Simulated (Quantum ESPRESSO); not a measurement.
A computed O K-edge spectrum of one site in a crystal of Ca, O and Ti, with its zero at a photon energy of about 526.6 eV (raw 535.5 eV, less 8.9 eV of added terms; PBEsol puts this hole about 2 eV below PBE, itself good to a few eV). Method: Quantum ESPRESSO XSpectra, PBEsol, full core hole (charged cell) in a small cell, dipole transitions, broadening that rises with energy.

Energy from the lowest empty level; intensity scaled to a mean of 1 over the first 20 eV:

| E (eV) | intensity |
| --- | --- |
| -2.00 | 0.04 |
| -1.25 | 0.06 |
| -0.50 | 0.10 |
| 0.25 | 0.29 |
| 1.00 | 0.97 |
| 1.75 | 1.18 |
| 2.50 | 0.60 |
| 3.25 | 1.02 |
| 4.00 | 1.41 |
| 4.75 | 2.10 |
| 5.50 | 1.48 |
| 6.25 | 0.86 |
| 7.00 | 0.72 |
| 7.75 | 0.80 |
| 8.50 | 0.86 |
| 9.25 | 0.95 |
| 10.00 | 0.98 |
| 10.75 | 0.97 |
| 11.50 | 0.99 |
| 12.25 | 1.10 |
| 13.00 | 1.23 |
| 13.75 | 1.28 |
| 14.50 | 1.17 |
| 15.25 | 0.99 |
| 16.00 | 0.86 |
| 16.75 | 0.80 |
| 17.50 | 0.79 |
| 18.25 | 0.79 |
| 19.00 | 0.79 |
| 19.75 | 0.80 |
| 20.50 | 0.81 |
| 21.25 | 0.80 |
| 22.00 | 0.77 |
| 22.75 | 0.73 |
| 23.50 | 0.67 |
| 24.25 | 0.62 |
| 25.00 | 0.59 |
| 25.75 | 0.57 |
| 26.50 | 0.57 |
| 27.25 | 0.58 |
| 28.00 | 0.60 |
| 28.75 | 0.62 |
| 29.50 | 0.64 |
| 30.25 | 0.66 |
| 31.00 | 0.68 |
| 31.75 | 0.69 |

Which coordination does this site have?

A K edge sees empty p states; the first features are O p mixed into the empty d states of the Ti neighbours, and the broad ones above probably into the cations' higher empty bands. It is atom 9 of CaTiO3 (perovskite at 1598 K, I4/mcm), with 2 Ti at 1.95 Å (linear, site symmetry 422). Its main maxima below 24 eV lie at 1.4 eV (1.47), 4.8 eV (2.11) and 13.6 eV (1.28). A near-edge spectrum doesn't fix the structure by itself; it is matched against candidates. The crystal has 2 inequivalent O sites and not all are shown here, while a measurement adds them all. The holes are only 5.5 Å apart, so the shape is probably not converged with cell size; no larger cell was run here. Lifetime broadening is put in by hand, and intensities beyond about 20 eV depend on it and on the partial waves; weight that the partial waves miss at high energy is lost. The structure is a published determination, not relaxed.

Wall times of the underlying runs (PBEsol, CaTiO3, 10 atoms, cutoff 52 Ry), on shared hosts:

| program | run | k-mesh | core hole | hardware | wall time |
| --- | --- | --- | --- | --- | --- |
| Quantum ESPRESSO's pw.x | SCF | 7×7×7 | – | 4 MPI ranks of AMD EPYC 9R45 (Zen 5) | 2.8 min |
| Quantum ESPRESSO's pw.x | SCF | 5×5×5 | FCH | 4 MPI ranks of AMD EPYC 9R45 (Zen 5) | 44 s |
| Quantum ESPRESSO's xspectra.x | a stored spectrum broadened anew | 6×6×6 | FCH | 1 thread of AMD EPYC 9R45 (Zen 5) | 4.4 s |

Each time is that of one step. Some steps read the files of earlier runs, which need not all be listed here.

[Hosts, paths, dates, database ids (printed as entryN), source tags and the programs' standing remarks are cut or masked in the printed files.]

[Lists of maxima count a maximum above −3 eV only where it reaches 4 % of the highest in the window and stands out from its surroundings by 2 % of it (1.5 % where it reaches 55 %); shoulders and weaker maxima are passed over, and of the rest the first, up to two pre-edge ones and the few strongest are named.]

[This study's Quantum ESPRESSO runs used version 7.5.]
